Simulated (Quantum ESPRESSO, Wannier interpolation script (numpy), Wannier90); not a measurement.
# Ir: Hall response at cheaper and tighter settings, part 2 of 2

Aim: repeat the whole chain for Ir with tighter settings, and see what each step buys.

Quantum ESPRESSO and Wannier90; PBE, plane waves, spinors with spin–orbit coupling; Wannier interpolation.

So far, spin Hall conductivity: step 6 (interpolation on dense meshes) 234.

The database entry behind the starting cell differs from later determinations by our own check (0.1 to 0.3 % short, probably kX units), so it need not match the best structure at ambient conditions.

## (9) Berry-phase sums

Level of this step: Wannier interpolation of PBE plane-wave DFT on spinors with spin-orbit coupling, PseudoDojo norm-conserving fully relativistic potentials; rigid bands, intrinsic parts (Wannier interpolation script (numpy)).

The same sums are made on Wannier90's model.

berry.in reads:

```
seed = w
model = wannier90
reduce_mesh = true
fermi_energy = 26.14858
temperature = 100
threads = 4
electrons = 9
meshes = 42 42 42  96 96 96  144 144 144
outer_window = 14.75 69.41
frozen_window = 14.75 29.15
l_leaves_out = 2  # p shells of the metals
broadening = 0.2
```

The run is started by

```
python berry.py berry.in
```

What it wrote:

```text
Wannier interpolation of Berry-phase quantities

 bands 38, functions 18, k-points 216 (6 6 6), neighbours 8
 states in the outer window: 32 to 36; frozen: 10 to 12
 subspace: Omega_I = 14.6608 A^2 [...]; least singular value of the projections 8.88e-02; [...]; share on the trial orbitals 0.9894
 total spread 25.2114 A^2
   n      centre (A)                     spread (A^2)
   1    0.0000    0.0000    0.0000     1.9330
   2    0.0000    0.0000    0.0000     1.9330
   3    0.0000    0.0000    0.0000     2.1290
   4    0.0000    0.0000    0.0000     2.1290
   5    0.0000    0.0000    0.0000     2.1292
   6    0.0000    0.0000    0.0000     2.1292
[...]
sums are averaged over 96 operations of the point group (48 with time reversal)
 Fermi level of the model for 9 electrons at 100 K: 26.1849 eV (+36 meV from the typed one)
 model ready after 4 s

 anomalous Hall conductivity at the Fermi level (S/cm)
   mesh            T = 0: yz          zx          xy    |  T: yz          zx          xy       seconds   points summed
   42   42   42          0.0         0.0         0.0  |         0.0         0.0         0.0      11.2     74088
   96   96   96          0.0         0.0         0.0  |         0.0         0.0         0.0       4.8     31320
  144  144  144          0.0         0.0         0.0  |         0.0         0.0         0.0      13.4     89208
 mesh 42 42 42: spin Hall z:xy x:yz y:zx     282.3     282.3     282.3; orbital    3649.4    3649.4    3649.4; Nernst   0.000   0.000   0.000
 mesh 96 96 96: spin Hall z:xy x:yz y:zx     280.7     280.7     280.7; orbital    3650.7    3650.7    3650.7; Nernst   0.000   0.000   0.000
 mesh 144 144 144: spin Hall z:xy x:yz y:zx     288.1     288.1     288.1; orbital    3644.3    3644.3    3644.3; Nernst   0.000   0.000   0.000
 largest part removed by the averaging on the shifted mesh 42 42 42 (noise of model and mesh): ahc 0, shc 20, ohc 14

 at the Fermi level, T = 100 K: states below 9.001, density of states 0.855 /eV a cell
[...]
plasma energies xx yy zz (eV):    9.669    9.669    9.669
[...]
spin Hall conductivity ((hbar/e) S/cm); rows current, columns field
   x         0.0        0.0        0.0
             0.0        0.0      288.1
             0.0     -288.1        0.0
   y         0.0        0.0     -288.1
             0.0        0.0        0.0
           288.1        0.0        0.0
   z         0.0      288.1        0.0
          -288.1        0.0        0.0
             0.0        0.0        0.0
 orbital (atom-centred) Hall conductivity ((hbar/e) S/cm); rows current, columns field
   x         0.0        0.0        0.0
             0.0        0.0     3644.3
             0.0    -3644.3        0.0
   y         0.0        0.0    -3644.3
             0.0        0.0        0.0
          3644.3        0.0        0.0
   z         0.0     3644.3        0.0
         -3644.3        0.0        0.0
             0.0        0.0        0.0
[...]
done after 34 s
```

Elapsed: 34 s, on 4 threads of Arm Neoverse V1, shared host; peak memory 0.26 GiB; 2.1 min of CPU time.

Counting electrons on the dense mesh moves the Fermi energy by +36 meV from the typed one; the mesh and smearing of the self-consistent run and the miss of the model all enter. All sums of the script use the moved value.

The model follows the run's bands within 1.5 eV of the Fermi energy to 13 meV r.m.s. and 96 meV at worst, inside the 50 and 400 meV that were set as limits.

On the meshes from coarse to fine the spin Hall component z:xy at 100 K reads 282, 281 and 288 (hbar/e) S/cm. The last step changes it by about 3 %, so at the Fermi energy the sum has settled for this model.

## (10) SCF on spinors, Quantum ESPRESSO

The chain is run anew with the cutoff, the self-consistent mesh, the Wannier mesh and the top of the frozen window raised together, so their effects aren't told apart.

scf.in reads:

```
&control
  calculation = 'scf', prefix = 'w', outdir = './tmp', pseudo_dir = './pseudo'
/
&system
  ibrav = 0, nat = 1, ntyp = 1
  ecutwfc = 68
  occupations = 'smearing', smearing = 'fd', degauss = 0.003675
  nbnd = 29
  noncolin = .true., lspinorb = .true.
/
&electrons
  conv_thr = 1e-09, mixing_beta = 0.4, mixing_mode = 'plain', electron_maxstep = 100
/
CELL_PARAMETERS angstrom
 0.00000000 1.91560000 1.91560000
 1.91560000 0.00000000 1.91560000
 1.91560000 1.91560000 0.00000000
ATOMIC_SPECIES
 Ir 1.0 Ir.upf
ATOMIC_POSITIONS crystal
 Ir 0.00000000 0.00000000 0.00000000
K_POINTS automatic
 12 12 12 0 0 0
```

The run is started by

```
OMP_NUM_THREADS=1 mpirun -n 4 pw.x -nk 4 -in scf.in > scf.out
```

What it wrote:

```text
[excerpt: banner, timings and solver notes left out]
[banner, memory and clock lines left out]
     bravais-lattice index     =            0
     lattice parameter (alat)  =       5.1194  a.u.
     unit-cell volume          =      94.8727 (a.u.)^3
     number of atoms/cell      =            1
     number of atomic types    =            1
     number of electrons       =        17.00
     number of Kohn-Sham states=           29
[...]
The total energy is F=E-TS. E is the sum of the following terms:
     one-electron contribution =     -32.80937162 Ry
     hartree contribution      =      28.98921201 Ry
     xc contribution           =     -43.87955885 Ry
     ewald contribution        =    -183.01657644 Ry
     convergence has been achieved in   7 iterations
     XML data file, charge density, pseudopotentials, collected wavefunctions
                                        0.00s GPU  (     592 calls)
                                        0.00s GPU  (     592 calls)
[key lines of the parts left out:]
!    total energy              =    -230.71671357 Ry
the Fermi energy is    26.2961 ev
```

Wall time 17 s (4 MPI ranks); 67 s of CPU time.

This step gave:

```
Fermi energy : 26.30 eV
```

The run, held to time reversal, converged; its Fermi energy lies at 26.30 eV on this program's zero.

Against the run before, the free energy moves by -2.4 meV an atom.

## (11) Wannier90

Wannier90 is run for this member, with no localisation steps.

w.win reads:

```
num_wann = 18
num_bands = 38
exclude_bands = 1-8
dis_win_max = 69.41
dis_froz_max = 30.3
dis_num_iter = 40
dis_conv_tol = 1e-7
dis_mix_ratio = 0.8
num_iter = 0
conv_tol = 1e-6
conv_window = 4
num_print_cycles = 50
guiding_centres = true
spinors = true
spn_formatted = true
write_u_matrices = true
begin projections
f=0.000000,0.000000,0.000000:s;p;d
end projections
begin unit_cell_cart
ang
 0.00000000 1.91560000 1.91560000
 1.91560000 0.00000000 1.91560000
 1.91560000 1.91560000 0.00000000
end unit_cell_cart
begin atoms_frac
Ir 0.00000000 0.00000000 0.00000000
end atoms_frac
mp_grid = 8 8 8
begin kpoints
 0.0000000000 0.0000000000 0.0000000000
 0.0000000000 0.0000000000 0.1250000000
 0.0000000000 0.0000000000 0.2500000000
 ... (the rest of the uniform mesh)
end kpoints
```

The run is started by

```
OMP_NUM_THREADS=1 mpirun -n 4 wannier90.x w > wannier90.out
```

What it wrote:

```text
[excerpt: banners, tables of k-points and intermediate centres left out]
                                    SYSTEM
                                    ------
                              Lattice Vectors (Ang)
                    a_1     0.000000   1.915600   1.915600
                    a_2     1.915600   0.000000   1.915600
                    a_3     1.915600   1.915600   0.000000
                   Unit Cell Volume:      14.05868  (Ang^3)
                        Reciprocal-Space Vectors (Ang^-1)
                    b_1    -1.640005   1.640005   1.640005
[...]
 All done: wannier90 exiting
```

Wannier90's subspace iteration was stopped at its cap, which is common practice; the check of the interpolation is the first test of the model.

Numbers from this step:

```
gauge-invariant spread : 15.22 Å²
diagonal spread        : 0.002815 Å²
off-diagonal spread    : 11.09 Å²
total spread           : 26.31 Å²
```

Interpolated by postw90 (geninterp) along a path through the zone, the model misses the run's bands near the Fermi energy by 2.6 meV r.m.s. (8 meV at most).

## (12) Berry-phase sums

The same sums are made on Wannier90's model.

berry.in reads:

```
seed = w
model = wannier90
reduce_mesh = true
fermi_energy = 26.29615
temperature = 100
threads = 4
electrons = 9
meshes = 48 48 48  96 96 96  144 144 144
outer_window = 14.75 69.41
frozen_window = 14.75 30.3
l_leaves_out = 2  # p shells of the metals
broadening = 0.2
```

The run is started by

```
python berry.py berry.in
```

What it wrote:

```text
Wannier interpolation of Berry-phase quantities

 bands 38, functions 18, k-points 512 (8 8 8), neighbours 8
 states in the outer window: 32 to 36; frozen: 10 to 12
 subspace: Omega_I = 15.2158 A^2 [...]; least singular value of the projections 8.90e-02; [...]; share on the trial orbitals 0.9900
 total spread 26.3133 A^2
   n      centre (A)                     spread (A^2)
   1    0.0000    0.0000    0.0000     2.0409
   2    0.0000    0.0000    0.0000     2.0409
   3    0.0000    0.0000    0.0000     2.2566
   4    0.0000    0.0000    0.0000     2.2566
   5    0.0000    0.0000    0.0000     2.2566
   6    0.0000    0.0000    0.0000     2.2566
[...]
sums are averaged over 96 operations of the point group (48 with time reversal)
 Fermi level of the model for 9 electrons at 100 K: 26.1842 eV (-112 meV from the typed one)
 model ready after 7 s

 anomalous Hall conductivity at the Fermi level (S/cm)
   mesh            T = 0: yz          zx          xy    |  T: yz          zx          xy       seconds   points summed
   48   48   48          0.0         0.0         0.0  |         0.0         0.0         0.0      17.0    110592
   96   96   96          0.0         0.0         0.0  |         0.0         0.0         0.0       5.6     36864
  144  144  144          0.0         0.0         0.0  |         0.0         0.0         0.0      14.7     99840
 mesh 48 48 48: spin Hall z:xy x:yz y:zx     271.4     271.4     271.4; orbital    3642.1    3642.1    3642.1; Nernst   0.000   0.000   0.000
 mesh 96 96 96: spin Hall z:xy x:yz y:zx     265.0     265.0     265.0; orbital    3649.3    3649.3    3649.3; Nernst   0.000   0.000   0.000
 mesh 144 144 144: spin Hall z:xy x:yz y:zx     270.2     270.2     270.2; orbital    3645.0    3645.0    3645.0; Nernst   0.000   0.000   0.000
 largest part removed by the averaging on the shifted mesh 48 48 48 (noise of model and mesh): ahc 0, shc 12, ohc 15

 at the Fermi level, T = 100 K: states below 9.001, density of states 0.859 /eV a cell
[...]
plasma energies xx yy zz (eV):    9.636    9.636    9.636
[...]
spin Hall conductivity ((hbar/e) S/cm); rows current, columns field
   x         0.0        0.0        0.0
             0.0        0.0      270.2
             0.0     -270.2        0.0
   y         0.0        0.0     -270.2
             0.0        0.0        0.0
           270.2        0.0        0.0
   z         0.0      270.2        0.0
          -270.2        0.0        0.0
             0.0        0.0        0.0
 orbital (atom-centred) Hall conductivity ((hbar/e) S/cm); rows current, columns field
   x         0.0        0.0        0.0
             0.0        0.0     3645.0
             0.0    -3645.0        0.0
   y         0.0        0.0    -3645.0
             0.0        0.0        0.0
          3645.0        0.0        0.0
   z         0.0     3645.0        0.0
         -3645.0        0.0        0.0
             0.0        0.0        0.0
[...]
done after 45 s
```

The job ended after 45 s (4 threads; peak memory 0.5 GiB).

Counting electrons on the dense mesh moves the Fermi energy by -112 meV from the typed one; the mesh and smearing of the self-consistent run and the miss of the model all enter. All sums of the script use the moved value.

The model follows the run's bands within 1.5 eV of the Fermi energy to 2.6 meV r.m.s. and 8 meV at worst, inside the 50 and 400 meV that were set as limits.

On the meshes from coarse to fine the spin Hall component z:xy at 100 K reads 271, 265 and 270 (hbar/e) S/cm. The last step changes it by about 2 %, so at the Fermi energy the sum has settled for this model.

## (13) The runs together

| run | spin Hall conductivity ((hbar/e) S/cm) | miss along the path near the Fermi energy, r.m.s. (eV) |
| --- | --- | --- |
| 693.9 eV, SCF 8×8×8, Wannier 5×5×5 | 234 | 0.0335 |
| 789.1 eV, SCF 9×9×9, Wannier 6×6×6 | 288 | 0.0131 |
| 925.2 eV, SCF 12×12×12, Wannier 8×8×8 | 270 | 0.0026 |

The runs together, line z:xy. The spin Hall conductivity, z:xy by shift of the Fermi energy, zero at the neutral filling; values in (hbar/e) S/cm:

| shift of the Fermi energy (eV) | 693.9 eV, SCF 8×8×8, Wannier 5×5×5 | 789.1 eV, SCF 9×9×9, Wannier 6×6×6 | 925.2 eV, SCF 12×12×12, Wannier 8×8×8 |
| --- | --- | --- | --- |
| -1.50 | -520 | -511 | -501 |
| -1.40 | -596 | -589 | -579 |
| -1.35 | -627 | -618 | -609 |
| -1.25 | -685 | -677 | -668 |
| -1.20 | -717 | -710 | -703 |
| -1.10 | -756 | -633 | -626 |
| -1.00 | -507 | -461 | -448 |
| -0.95 | -458 | -421 | -408 |
| -0.85 | -385 | -356 | -342 |
| -0.75 | -324 | -297 | -284 |
| -0.70 | -294 | -268 | -255 |
| -0.60 | -235 | -209 | -198 |
| -0.55 | -205 | -180 | -167 |
| -0.45 | -141 | -114 | -104 |
| -0.35 | -72.9 | -41.8 | -34.9 |
| -0.30 | -37.7 | -4.3 | 0.1 |
| -0.20 | 42.7 | 80 | 79.5 |
| -0.10 | 134 | 177 | 169 |
| -0.05 | 179 | 228 | 218 |
| 0.00 | 234 | 288 | 270 |
| 0.05 | 289 | 344 | 322 |
| 0.10 | 345 | 414 | 383 |
| 0.20 | 481 | 550 | 527 |
| 0.30 | 638 | 688 | 666 |
| 0.35 | 711 | 761 | 735 |
| 0.45 | 856 | 906 | 878 |
| 0.55 | 1011 | 1055 | 1029 |
| 0.60 | 1097 | 1138 | 1114 |
| 0.70 | 1332 | 1392 | 1374 |
| 0.75 | 1488 | 1564 | 1546 |
| 0.85 | 1832 | 1883 | 1870 |
| 0.95 | 2018 | 1989 | 1986 |
| 1.00 | 2043 | 1988 | 1993 |
| 1.10 | 2020 | 1951 | 1960 |
| 1.20 | 1934 | 1861 | 1868 |
| 1.25 | 1871 | 1800 | 1808 |
| 1.35 | 1739 | 1668 | 1670 |
| 1.40 | 1665 | 1597 | 1590 |
| 1.50 | 1542 | 1481 | 1476 |

## (14) Outcome

* spin Hall conductivity z:xy, 693.9 eV, SCF 8×8×8, Wannier 5×5×5: 234 (hbar/e) S/cm
* spin Hall conductivity z:xy, 789.1 eV, SCF 9×9×9, Wannier 6×6×6: 288 (hbar/e) S/cm
* spin Hall conductivity z:xy, 925.2 eV, SCF 12×12×12, Wannier 8×8×8: 270 (hbar/e) S/cm

**Reading.** From the first to the last of the runs compared the spin Hall conductivity goes from 234 to 270 (hbar/e) S/cm; the last two runs agree within 7 %. Only the intrinsic part is computed; wherever there are carriers, scattering adds side-jump and skew parts of either sign.

[Logs and program files are shortened in this print: banners, set-up blocks, solver, clock and traceback lines can be left out without a mark of their own.]

[Logs are printed without paths, hosts, clocks, repeated set-up lines and the standing remarks that a program may print on its own settings, such as how far it seeks lower states.]

[Hosts, paths, dates, database ids (printed as entryN), source tags and the programs' standing remarks are cut or masked in the printed files.]

[Where a cell is said to come from a database of computed structures, the database is the Materials Project.]

[Lattice constants of own cells that a recipe calls measured were typed without a cited source.]

[This study's Quantum ESPRESSO runs used version 7.5.]
